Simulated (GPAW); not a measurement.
# BP (P6_3mc): G0W0 on several meshes in GPAW

Aim: the GW shift of BP (P6_3mc) against the k mesh.

Calculated with GPAW 26.7.0; LDA and many-body steps on it, plane waves.

Most raw output is cut from this account.

## Step 1: The structure

It takes space group P6_3mc (No. 186, hexagonal). Conventional cell: a = 3.188 Å, b = 3.188 Å, c = 5.290 Å, α = 90.00°, β = 90.00°, γ = 120.00°. B has 4 P at 1.96 to 1.98 Å nearest. Nearest to P lie 4 B at 1.96 to 1.98 Å. Farther neighbours are not listed.

As a file:

```
B P
1.0
     3.18832    0.00000    0.00000
    -1.59416    2.76116    0.00000
     0.00000    0.00000    5.29007
B P
2 2
Direct
  0.66667 0.33333 0.50041
  0.33333 0.66667 0.00041
  0.66667 0.33333 0.87459
  0.33333 0.66667 0.37459
```

The cell and positions are those that the Materials Project relaxed with its own functionals (PBE, PBE+U or r2SCAN), kept fixed. This is not the form that BP usually takes at ambient conditions.

## Step 2: Empty states on the mesh, 3×3×2 mesh, 309 bands

This step: GPAW 26.7.0; DFT, LDA, plane waves, PAW.

The sums over transitions need many empty states on a uniform mesh; this step solves for them.

Contents of run.py:

```python
import json
import numpy as np
from gpaw.mpi import world
from gpaw import GPAW

calc = GPAW('gs.gpw').fixed_density(kpts={'size': (3, 3, 2), 'gamma': True},
    parallel={'domain': 1, 'band': 1},
    txt='nscf.txt')
calc.diagonalize_full_hamiltonian(nbands=309)
calc.write('full.gpw', mode='all')
res = {}
kpts = calc.get_ibz_k_points()
res['kpts'] = kpts
res['eigenvalues'] = [calc.get_eigenvalues(kpt=k) for k in range(len(kpts))]
res['n_electrons'] = calc.get_number_of_electrons()

if world.rank == 0:
    with open('result.json', 'w') as f:
        json.dump(res, f, default=lambda x: x.tolist())
```

On the command line:

```bash
$ mpirun -n 4 gpaw python run.py
```

It took 12 s on 4 MPI ranks of Arm Neoverse V1, shared host; peak memory 1.3 GiB.

This step gave:

```
gap                                                           : 0.9095 eV
k of the valence top                                          : 0, 0, 0
k of the conduction bottom                                    : 0.3333, 0.3333, 0
least direct gap                                              : 2.720 eV
k points computed                                             : 6
lowest point of the top converged band, above the valence top : 182.9529 eV
```

On this mesh the gap is 0.910 eV.

## Step 3: 3×3×2

Now the one-shot GW correction: screening in the RPA, then the self-energy of the levels asked for.

This step: G0W0 on LDA, plane waves, PAW.

Contents of run.py:

```python
import json
import numpy as np
from gpaw.mpi import world
from gpaw.response.g0w0 import G0W0

gw = G0W0('full.gpw',
    filename='gw',
    kpts=[0, 4],
    bands=(6, 10),
    ecut=60,
    nbands=49,
    integrate_gamma='WS',
    ppa=True)
gw.calculate()
res = {mode: {k: v for k, v in r.items() if k != 'sigma_eskwn'}
       for mode, r in gw.all_results.items()}

if world.rank == 0:
    with open('result.json', 'w') as f:
        json.dump(res, f, default=lambda x: x.tolist())
```

On the command line:

```bash
$ mpirun -n 4 gpaw python run.py
```

It took 6.1 s on 4 MPI ranks; peak memory 0.96 GiB; 24 s of CPU time.

This step gave:

- G0W0 gap on the points computed: 1.304 eV
- least direct G0W0 gap on the computed points: 3.455 eV
- Z at the valence top: 0.8023
- Z at the conduction bottom: 0.8192
- starting gap on the mesh: 0.9095 eV
- k of the valence top: 0, 0, 0
- k of the conduction bottom: 0.3333, 0.3333, 0

The gap on the mesh goes from 0.91 eV to 1.30 eV, a correction of +0.39 eV.

## Step 4: Empty states on the mesh, 6×6×4 mesh, 59 bands

This step: DFT, LDA, plane waves, PAW.

Contents of run.py:

```python
import json
import numpy as np
from gpaw.mpi import world
from gpaw import GPAW

calc = GPAW('gs.gpw').fixed_density(kpts={'size': (6, 6, 4), 'gamma': True},
    nbands=68,
    convergence={'bands': 59},
    txt='nscf.txt')
calc.write('full.gpw', mode='all')
res = {}
kpts = calc.get_ibz_k_points()
res['kpts'] = kpts
res['eigenvalues'] = [calc.get_eigenvalues(kpt=k) for k in range(len(kpts))]
res['n_electrons'] = calc.get_number_of_electrons()

if world.rank == 0:
    with open('result.json', 'w') as f:
        json.dump(res, f, default=lambda x: x.tolist())
```

On the command line:

```bash
$ mpirun -n 4 gpaw python run.py
```

Run time: 18 s. Hardware: 4 MPI ranks; peak memory 0.72 GiB.

This step gave:

| Quantity | Value |
| --- | --- |
| gap | 0.9095 eV |
| k of the valence top | 0, 0, 0 |
| k of the conduction bottom | 0.3333, 0.3333, 0 |
| least direct gap | 2.720 eV |
| k points computed | 24 |
| lowest point of the top converged band, above the valence top | 46.93 eV |

On this mesh the gap is 0.910 eV.

## Step 5: 6×6×4

This step: G0W0 on LDA, plane waves, PAW.

Contents of run.py:

```python
import json
import numpy as np
from gpaw.mpi import world
from gpaw.response.g0w0 import G0W0

gw = G0W0('full.gpw',
    filename='gw',
    kpts=[0, 14],
    bands=(6, 10),
    ecut=60,
    nbands=49,
    integrate_gamma='WS',
    ppa=True)
gw.calculate()
res = {mode: {k: v for k, v in r.items() if k != 'sigma_eskwn'}
       for mode, r in gw.all_results.items()}

if world.rank == 0:
    with open('result.json', 'w') as f:
        json.dump(res, f, default=lambda x: x.tolist())
```

On the command line:

```bash
$ mpirun -n 4 gpaw python run.py
```

The job ended after 44 s (4 MPI ranks; peak memory 1.3 GiB).

This step gave:

| Property | Result |
| --- | --- |
| G0W0 gap on the points computed | 1.271 eV |
| least direct G0W0 gap on the computed points | 3.404 eV |
| Z at the valence top | 0.8024 |
| Z at the conduction bottom | 0.8183 |
| starting gap on the mesh | 0.9095 eV |
| k of the valence top | 0, 0, 0 |
| k of the conduction bottom | 0.3333, 0.3333, 0 |

Against G0W0 in GPAW (3×3×2 mesh, 49 bands, screening to 60 eV, Godby-Needs plasmon pole), the gap moves by −0.032 eV.

## Step 6: The runs together

Times are wall times on 4 MPI ranks of Arm Neoverse V1, shared host, good to a factor of about two.

```csv
run,mesh,bands,screening cutoff (eV),DFT gap (eV),gap on the mesh (eV),direct (eV),time
3×3×2,3×3×2,49,60,0.910,1.304,3.455,6.1 s
6×6×4,6×6×4,49,60,0.910,1.271,3.404,44 s
```

## Step 7: Outcome

```json
{"3×3×2": "1.304 eV", "6×6×4": "1.271 eV", "known limits": "not at the basis limit; coarse k mesh"}
```

**Reading.** 6×6×4: −0.032 eV against 3×3×2. Bands and cutoff are finite, so the gap is not at the basis limit. The miss can reach some tenths of an eV and take either sign; the mesh is an error of its own. These stock PAW sets were not made for GW. In the G0W0 runs levels were corrected at 2 k points alone, so a gap called «on the mesh» is the least over those, and an edge elsewhere would be missed. The 3×3×2 mesh is coarse for this cell, which bears on the long-range parts of exchange and screening.

[Paths, hosts, dates, memory and timing lines, banners, echoed tables and standing remarks are left out of the program output.]

[Logs are printed without paths, hosts, clocks, repeated set-up lines and the standing remarks that a program may print on its own settings, such as how far it seeks lower states.]

[Runs of the session that timed out or met a known fault of the program may be left out.]

[Hosts, paths, dates, database ids (printed as entryN), source tags and the programs' standing remarks are cut or masked in the printed files.]
